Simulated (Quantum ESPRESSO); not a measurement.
# λ and ρ(T) of ZrN (Fm-3m) from pw.x, ph.x and EPW, part 2 of 4

Wanted: λ, Tc and ρ(T) of ZrN (Fm-3m) from Quantum ESPRESSO and EPW.

Quantum ESPRESSO 7.5; DFT LDA, scalar-relativistic, plane waves, PseudoDojo 0.4.1 norm-conserving pseudopotentials.

So far. Step 2 (Relaxation): The volume ends at 11.60 Å³ an atom, -4.6 % from the start. Step 3 (Ground state): The Fermi level lies at 18.21 eV and the pressure is -0.017 GPa.

**4. Phonons on the coarse mesh**

ph.x gives the dynamical matrices and the changes of the potential on a coarse q mesh, which EPW interpolates.

ph.in reads:

```
phonons
&inputph
   prefix = 'x'
   outdir = './tmp'
   tr2_ph = 1.0d-14
   fildyn = 'x.dyn'
   fildvscf = 'dvscf'
   ldisp = .true.
   nq1 = 4
   nq2 = 4
   nq3 = 4
   alpha_mix(1) = 0.5
   amass(1) = 91.224
   amass(2) = 14.007
/
```

The run is started by

```
$ OMP_NUM_THREADS=1 mpirun -n 8 ph.x -nk 8 -in ph.in > ph.out
```

What it wrote:

```text
[banner, memory and clock lines left out]
Program PHONON v.7.5

     ./tmp/x.save/

     IMPORTANT: XC functional enforced from input :
     Exchange-correlation= PW
                           (   1   4   0   0   0   0   0)
     Any further DFT definition will be discarded
     Please, verify this is what you really want

     G-vector sticks info

     Reading collected, re-writing distributed wavefunctions in ./tmp/

     Dynamical matrices for ( 4, 4, 4)  uniform grid of q-points
     (   8 q-points):
       N         xq(1)         xq(2)         xq(3)
       1   0.000000000   0.000000000   0.000000000
       2   0.176776695   0.176776695  -0.176776695
       3  -0.353553391  -0.353553391   0.353553391
       4   0.353553391   0.000000000   0.000000000
       5  -0.176776695  -0.530330086   0.530330086
       6   0.000000000  -0.353553391   0.353553391
       7  -0.707106781   0.000000000   0.000000000
       8  -0.707106781   0.353553391   0.000000000

     Number and degeneracy of irreps per q-point
       N         xq(1)         xq(2)         xq(3)   N irreps
       1   0.000000000   0.000000000   0.000000000       2
        3   3
       2   0.176776695   0.176776695  -0.176776695       4
        1   1   2   2
       3  -0.353553391  -0.353553391   0.353553391       4
        1   2   1   2
       4   0.353553391   0.000000000   0.000000000       4
        1   1   2   2
       5  -0.176776695  -0.530330086   0.530330086       6
     No degeneracy
       6   0.000000000  -0.353553391   0.353553391       6
     No degeneracy
       7  -0.707106781   0.000000000   0.000000000       4
        1   1   2   2
       8  -0.707106781   0.353553391   0.000000000       4
        1   1   2   2

     Saving dvscf to file. Distribute only q points, not irreducible representations.

     Calculation of q =    0.0000000   0.0000000   0.0000000

     phonons

     bravais-lattice index     =            0
     lattice parameter (alat)  =       6.0505  a.u.
     unit-cell volume          =     156.6204 (a.u.)^3
     number of atoms/cell      =            2
     number of atomic types    =            2
     kinetic-energy cut-off    =      84.0000  Ry
     charge density cut-off    =     336.0000  Ry
     convergence threshold     =      1.0E-14
     beta                      =       0.5000
     number of iterations used =            4
     Exchange-correlation= PW
                           (   1   4   0   0   0   0   0)

     celldm(1)=    6.05045  celldm(2)=    0.00000  celldm(3)=    0.00000
     celldm(4)=    0.00000  celldm(5)=    0.00000  celldm(6)=    0.00000

     crystal axes: (cart. coord. in units of alat)
               a(1) = (  0.0000  0.7071  0.7071 )
               a(2) = (  0.7071  0.0000  0.7071 )
               a(3) = (  0.7071  0.7071  0.0000 )

     reciprocal axes: (cart. coord. in units 2 pi/alat)
               b(1) = ( -0.7071  0.7071  0.7071 )
               b(2) = (  0.7071 -0.7071  0.7071 )
               b(3) = (  0.7071  0.7071 -0.7071 )

     Atoms inside the unit cell:

     Cartesian axes

     site n.  atom      mass           positions (alat units)
        1  Zr     91.2240   tau(    1) = (    0.70711    0.70711    0.70711  )
        2  N      14.0070   tau(    2) = (    0.00000    0.00000    0.00000  )

     Computing dynamical matrix for
                    q = (   0.0000000   0.0000000   0.0000000 )

     49 Sym.Ops. (with q -> -q+G )

     G cutoff =  311.5697  (  16361 G-vectors)     FFT grid: ( 36, 36, 36)

     number of k points=    29  Marzari-Vanderbilt smearing, width (Ry)=  0.0200

     PseudoPot. # 1 for Zr read from file:
     ./pseudo/Zr.upf
     Pseudo is Norm-conserving + core correction, Zval = 12.0
     Using radial grid of 1584 points,  6 beta functions with:
                l(1) =   0
                l(2) =   0
                l(3) =   1
                l(4) =   1
                l(5) =   2
                l(6) =   2

     PseudoPot. # 2 for N  read from file:
     ./pseudo/N.upf
     Pseudo is Norm-conserving + core correction, Zval =  5.0
     Using radial grid of 1058 points,  4 beta functions with:
                l(1) =   0
                l(2) =   0
                l(3) =   1
                l(4) =   1

     Mode symmetry, O_h (m-3m)  point group:

     Atomic displacements:
     There are    2 irreducible representations

     Representation     1      3 modes -  To be done

     Representation     2      3 modes -  To be done

     Alpha used in Ewald sum =   2.8000

     Representation #   1 modes #   1   2   3

     Self-consistent Calculation

     Pert. #  1: Fermi energy shift (Ry) =     1.7233E-25     3.1347E-37
     Pert. #  2: Fermi energy shift (Ry) =    -4.7391E-26     9.4040E-37
     Pert. #  3: Fermi energy shift (Ry) =     4.3082E-26     8.1501E-37

      thresh= 1.000E-02 alpha_mix =  0.500 |ddv_scf|^2 =  5.694E-07

     Pert. #  1: Fermi energy shift (Ry) =     1.1201E-25     9.7958E-40
     Pert. #  2: Fermi energy shift (Ry) =    -1.5510E-25     0.0000E+00
     Pert. #  3: Fermi energy shift (Ry) =     4.7391E-26     3.6734E-39

      thresh= 7.546E-05 alpha_mix =  0.500 |ddv_scf|^2 =  2.009E-08

     Pert. #  1: Fermi energy shift (Ry) =     6.0315E-26     0.0000E+00
     Pert. #  2: Fermi energy shift (Ry) =     8.6165E-27     1.8367E-39
     Pert. #  3: Fermi energy shift (Ry) =    -1.0340E-25    -4.8979E-40

      thresh= 1.417E-05 alpha_mix =  0.500 |ddv_scf|^2 =  3.592E-10

     Pert. #  1: Fermi energy shift (Ry) =     2.5849E-26     3.8265E-41
     Pert. #  2: Fermi energy shift (Ry) =     3.4466E-26     5.3571E-41
     Pert. #  3: Fermi energy shift (Ry) =    -1.4648E-25    -6.8877E-41

      thresh= 1.895E-06 alpha_mix =  0.500 |ddv_scf|^2 =  2.344E-11

     Pert. #  1: Fermi energy shift (Ry) =     1.6371E-25     2.8699E-42
     Pert. #  2: Fermi energy shift (Ry) =    -1.0340E-25     2.3915E-42
     Pert. #  3: Fermi energy shift (Ry) =    -5.1699E-26     1.7219E-41

      thresh= 4.841E-07 alpha_mix =  0.500 |ddv_scf|^2 =  2.254E-13

     Pert. #  1: Fermi energy shift (Ry) =    -8.6165E-27    -1.5306E-41
[...]
thresh= 4.747E-08 alpha_mix =  0.500 |ddv_scf|^2 =  1.314E-15

     End of self-consistent calculation

     Convergence has been achieved

     Representation #   2 modes #   4   5   6

     Self-consistent Calculation

[...]
thresh= 1.000E-02 alpha_mix =  0.500 |ddv_scf|^2 =  1.593E-06

[...]
thresh= 1.262E-04 alpha_mix =  0.500 |ddv_scf|^2 =  2.940E-08

[...]
thresh= 1.715E-05 alpha_mix =  0.500 |ddv_scf|^2 =  2.004E-09

[...]
Calculation of q =   -0.7071068   0.3535534   0.0000000

     G-vector sticks info

     Title:
     phonons

     bravais-lattice index     =            0
     lattice parameter (alat)  =       6.0505  a.u.
     unit-cell volume          =     156.6204 (a.u.)^3
     number of atoms/cell      =            2
     number of atomic types    =            2
     number of electrons       =        17.00
     number of Kohn-Sham states=           13
     kinetic-energy cutoff     =      84.0000  Ry
     charge density cutoff     =     336.0000  Ry
     Exchange-correlation= PW
                           (   1   4   0   0   0   0   0)

     celldm(1)=   6.050452  celldm(2)=   0.000000  celldm(3)=   0.000000
     celldm(4)=   0.000000  celldm(5)=   0.000000  celldm(6)=   0.000000

     crystal axes: (cart. coord. in units of alat)
               a(1) = (   0.000000   0.707107   0.707107 )
               a(2) = (   0.707107   0.000000   0.707107 )
               a(3) = (   0.707107   0.707107   0.000000 )

     reciprocal axes: (cart. coord. in units 2 pi/alat)
               b(1) = ( -0.707107  0.707107  0.707107 )
               b(2) = (  0.707107 -0.707107  0.707107 )
               b(3) = (  0.707107  0.707107 -0.707107 )

     PseudoPot. # 1 for Zr read from file:
     ./pseudo/Zr.upf
     Pseudo is Norm-conserving + core correction, Zval = 12.0
     Using radial grid of 1584 points,  6 beta functions with:
[...]
PseudoPot. # 2 for N  read from file:
     ./pseudo/N.upf
     Pseudo is Norm-conserving + core correction, Zval =  5.0
     Using radial grid of 1058 points,  4 beta functions with:
[...]
atomic species   valence    mass     pseudopotential
     Zr               12.00    91.22400     Zr( 1.00)
     N                 5.00    14.00700     N ( 1.00)

     48 Sym. Ops., with inversion, found

   Cartesian axes

     site n.     atom                  positions (alat units)
         1        Zr     tau(   1) = (   0.7071068   0.7071068   0.7071068  )
         2        N      tau(   2) = (   0.0000000   0.0000000   0.0000000  )

     number of k points=   174  Marzari-Vanderbilt smearing, width (Ry)=  0.0200

     Number of k-points >= 100: set verbosity='high' to print them.

     Dense  grid:    16361 G-vectors     FFT dimensions: (  36,  36,  36)

     The potential is recalculated from file :
     ./tmp/_ph0/x.q_8/x.save/charge-density

     Starting wfcs are   14 atomic wfcs

     Band Structure Calculation
     Davidson diagonalization with overlap

     ethr =  5.88E-11,  avg # of iterations = 13.9

     End of band structure calculation

     Number of k-points >= 100: set verbosity='high' to print the bands.

     the Fermi energy is    18.2073 ev

     Writing config to output data dir ./tmp/_ph0/x.q_8/x.save/ :
     XML data file

     phonons

     bravais-lattice index     =            0
     lattice parameter (alat)  =       6.0505  a.u.
     unit-cell volume          =     156.6204 (a.u.)^3
     number of atoms/cell      =            2
     number of atomic types    =            2
     kinetic-energy cut-off    =      84.0000  Ry
     charge density cut-off    =     336.0000  Ry
     convergence threshold     =      1.0E-14
     beta                      =       0.5000
     number of iterations used =            4
     Exchange-correlation= PW
                           (   1   4   0   0   0   0   0)

     celldm(1)=    6.05045  celldm(2)=    0.00000  celldm(3)=    0.00000
     celldm(4)=    0.00000  celldm(5)=    0.00000  celldm(6)=    0.00000

     crystal axes: (cart. coord. in units of alat)
               a(1) = (  0.0000  0.7071  0.7071 )
               a(2) = (  0.7071  0.0000  0.7071 )
               a(3) = (  0.7071  0.7071  0.0000 )

     reciprocal axes: (cart. coord. in units 2 pi/alat)
               b(1) = ( -0.7071  0.7071  0.7071 )
               b(2) = (  0.7071 -0.7071  0.7071 )
               b(3) = (  0.7071  0.7071 -0.7071 )

     Atoms inside the unit cell:

     Cartesian axes

     site n.  atom      mass           positions (alat units)
        1  Zr     91.2240   tau(    1) = (    0.70711    0.70711    0.70711  )
        2  N      14.0070   tau(    2) = (    0.00000    0.00000    0.00000  )

     Computing dynamical matrix for
                    q = (  -0.7071068   0.3535534   0.0000000 )

      8 Sym.Ops. (no q -> -q+G )

     G cutoff =  311.5697  (  16361 G-vectors)     FFT grid: ( 36, 36, 36)

     number of k points=   174  Marzari-Vanderbilt smearing, width (Ry)=  0.0200

     PseudoPot. # 1 for Zr read from file:
     ./pseudo/Zr.upf
     Pseudo is Norm-conserving + core correction, Zval = 12.0
     Using radial grid of 1584 points,  6 beta functions with:
[...]
l(3) =   1
                l(4) =   1
                l(5) =   2
                l(6) =   2

     PseudoPot. # 2 for N  read from file:
     ./pseudo/N.upf
     Pseudo is Norm-conserving + core correction, Zval =  5.0
     Using radial grid of 1058 points,  4 beta functions with:
                l(1) =   0
                l(2) =   0
                l(3) =   1
                l(4) =   1

     Mode symmetry, D_2d (-42m) point group:

     Atomic displacements:
     There are    4 irreducible representations

     Representation     1      1 modes -  To be done

     Representation     2      1 modes -  To be done

     Representation     3      2 modes -  To be done

     Representation     4      2 modes -  To be done

     Alpha used in Ewald sum =   2.8000

     Representation #   1 mode #   1

     Self-consistent Calculation

[...]
End of self-consistent calculation

     Convergence has been achieved

     Representation #   2 mode #   2

     Self-consistent Calculation

[...]
End of self-consistent calculation

     Convergence has been achieved

     Representation #   3 modes #   3   4

     Self-consistent Calculation

[...]
thresh= 5.085E-08 alpha_mix =  0.500 |ddv_scf|^2 =  3.091E-15

     End of self-consistent calculation

     Convergence has been achieved

     Representation #   4 modes #   5   6

     Self-consistent Calculation

      thresh= 1.000E-02 alpha_mix =  0.500 |ddv_scf|^2 =  7.786E-06

      thresh= 2.790E-04 alpha_mix =  0.500 |ddv_scf|^2 =  5.192E-07

      thresh= 7.206E-05 alpha_mix =  0.500 |ddv_scf|^2 =  5.367E-09

      thresh= 7.326E-06 alpha_mix =  0.500 |ddv_scf|^2 =  1.270E-10

      thresh= 1.127E-06 alpha_mix =  0.500 |ddv_scf|^2 =  1.364E-12

      thresh= 1.168E-07 alpha_mix =  0.500 |ddv_scf|^2 =  5.428E-14

      thresh= 2.330E-08 alpha_mix =  0.500 |ddv_scf|^2 =  3.002E-15

     End of self-consistent calculation

     Convergence has been achieved

     Number of q in the star =    6
     List of q in the star:
          1  -0.707106781   0.353553391  -0.000000000
          2   0.707106781   0.000000000   0.353553391
          3   0.707106781   0.000000000  -0.353553391
          4   0.707106781  -0.353553391   0.000000000
          5   0.353553391   0.000000000  -0.707106781
          6  -0.353553391  -0.000000000   0.707106781

     Diagonalizing the dynamical matrix

     q = (   -0.707106781   0.353553391   0.000000000 )

 **************************************************************************
     freq (    1) =       2.585555 [THz] =      86.244832 [cm-1]
     freq (    2) =       6.507400 [THz] =     217.063489 [cm-1]
     freq (    3) =       6.507400 [THz] =     217.063489 [cm-1]
     freq (    4) =      13.276261 [THz] =     442.848415 [cm-1]
     freq (    5) =      13.496220 [THz] =     450.185446 [cm-1]
     freq (    6) =      13.496220 [THz] =     450.185446 [cm-1]
 **************************************************************************

     Mode symmetry, D_2d (-42m) point group:

     freq (   1-   1) =         86.2  [cm-1]   --> A_1  X_1  W_1
     freq (   2-   3) =        217.1  [cm-1]   --> E    X_5  W_3
     freq (   4-   4) =        442.8  [cm-1]   --> B_2  X_3  W_2
     freq (   5-   6) =        450.2  [cm-1]   --> E    X_5  W_3
```

Wall time 12 min (8 MPI ranks of Arm Neoverse V1, shared host).

This step gave:

```yaml
lowest_frequency_off_the_zone_centre: 86.24 cm⁻¹
largest_magnitude_of_the_acoustic_modes_at_the_zone_centre_before_the_sum_rule: 9.709 cm⁻¹
```

Frequencies at the irreducible wavevectors:

```
  q1    q2     q3  star  mode 1 (cm⁻¹)  mode 2 (cm⁻¹)  mode 3 (cm⁻¹)  mode 4 (cm⁻¹)  mode 5 (cm⁻¹)  mode 6 (cm⁻¹)
   0     0      0     1           -9.7           -9.7           -9.7          507.4          507.4          507.4
   0     0   0.25     8          135.3          135.3          203.1          496.7          520.8          520.8
   0     0   -0.5     4            163            163          178.6          475.2          501.8          501.8
   0  0.25   0.25     6          143.7          143.7          191.9          487.7          487.7          522.6
   0  0.25   -0.5    24          160.9          186.2          212.2          458.4          486.1          512.3
   0  0.25  -0.25    12          154.5            187          202.6          461.5          490.1            520
   0  -0.5   -0.5     3            205            205          236.2          485.1          509.6          509.6
0.25  -0.5  -0.25     6           86.2          217.1          217.1          442.8          450.2          450.2
```

The lowest mode off the zone centre lies at 86.2 cm⁻¹ and the highest of all solved modes at 523 cm⁻¹, so the solved wavevectors are stable. The acoustic modes at the centre lie within 9.7 cm⁻¹ of zero before the sum rule is imposed.

**5. Bands for the check**

Bands on a path serve later as the test of the Wannier interpolation; inside the frozen window, points that lie on the coarse mesh match by construction, and those between them test it.

bands.in reads:

```
&control
   calculation = 'bands'
   prefix = 'x'
   outdir = './tmp'
   pseudo_dir = './pseudo'
   verbosity = 'high'
/
&system
   ibrav = 0
   nat = 2
   ntyp = 2
   ecutwfc = 84.0
   occupations = 'smearing'
   smearing = 'mv'
   degauss = 0.02
   nbnd = 41
/
&electrons
   conv_thr = 1.0d-10
/
ATOMIC_SPECIES
 Zr     91.2240  Zr.upf
 N      14.0070  N.upf
CELL_PARAMETERS angstrom
     0.000000000    2.263987100    2.263987100
     2.263987100    0.000000000    2.263987100
     2.263987100    2.263987100    0.000000000
ATOMIC_POSITIONS crystal
 Zr     0.500000000   0.500000000   0.500000000
 N      0.000000000   0.000000000   0.000000000
K_POINTS crystal
38
 0.37500000 0.37500000 0.75000000 0.02631579
 0.34615385 0.34615385 0.69230769 0.02631579
 0.31730769 0.31730769 0.63461538 0.02631579
 0.28846154 0.28846154 0.57692308 0.02631579
[the list of k-points goes on]
```

The run is started by

```
$ OMP_NUM_THREADS=1 mpirun -n 8 pw.x -nk 8 -in bands.in > bands.out
```

What it wrote:

```text
[banner, memory and clock lines left out]
[...]
number of Kohn-Sham states=           41
```

Run time: 5.9 s. Hardware: 8 MPI ranks; 46 s of CPU time.

**6. States on the coarse mesh**

Wannier functions need the states on a full uniform k mesh, and the couplings need it to be a multiple of the q mesh.

nscf.in reads:

```
&control
   calculation = 'nscf'
   prefix = 'x'
   outdir = './tmp'
   pseudo_dir = './pseudo'
   verbosity = 'high'
/
&system
   ibrav = 0
   nat = 2
   ntyp = 2
   ecutwfc = 84.0
   occupations = 'smearing'
   smearing = 'mv'
   degauss = 0.02
   nbnd = 41
/
&electrons
   conv_thr = 1.0d-11
/
ATOMIC_SPECIES
 Zr     91.2240  Zr.upf
 N      14.0070  N.upf
CELL_PARAMETERS angstrom
     0.000000000    2.263987100    2.263987100
     2.263987100    0.000000000    2.263987100
     2.263987100    2.263987100    0.000000000
ATOMIC_POSITIONS crystal
 Zr     0.500000000   0.500000000   0.500000000
 N      0.000000000   0.000000000   0.000000000
K_POINTS crystal
512
 0.00000000 0.00000000 0.00000000 0.00195312
 0.00000000 0.00000000 0.12500000 0.00195312
 0.00000000 0.00000000 0.25000000 0.00195312
 0.00000000 0.00000000 0.37500000 0.00195312
[the list of k-points goes on]
```

The run is started by

```
$ OMP_NUM_THREADS=1 mpirun -n 8 pw.x -nk 8 -in nscf.in > nscf.out
```

What it wrote:

```text
[banner, memory and clock lines left out]
[...]
number of Kohn-Sham states=           41
     the Fermi energy is    18.2073 ev
```

The job ended after 69 s (8 MPI ranks).

(Part 2 of 4 ends here.)

[The logs of pw.x and epw.x are selected lines.]

[Logs are printed without paths, hosts, clocks, repeated set-up lines and the standing remarks that a program may print on its own settings, such as how far it seeks lower states.]

[Hosts, paths, dates, database ids (printed as entryN), source tags and the programs' standing remarks are cut or masked in the printed files.]
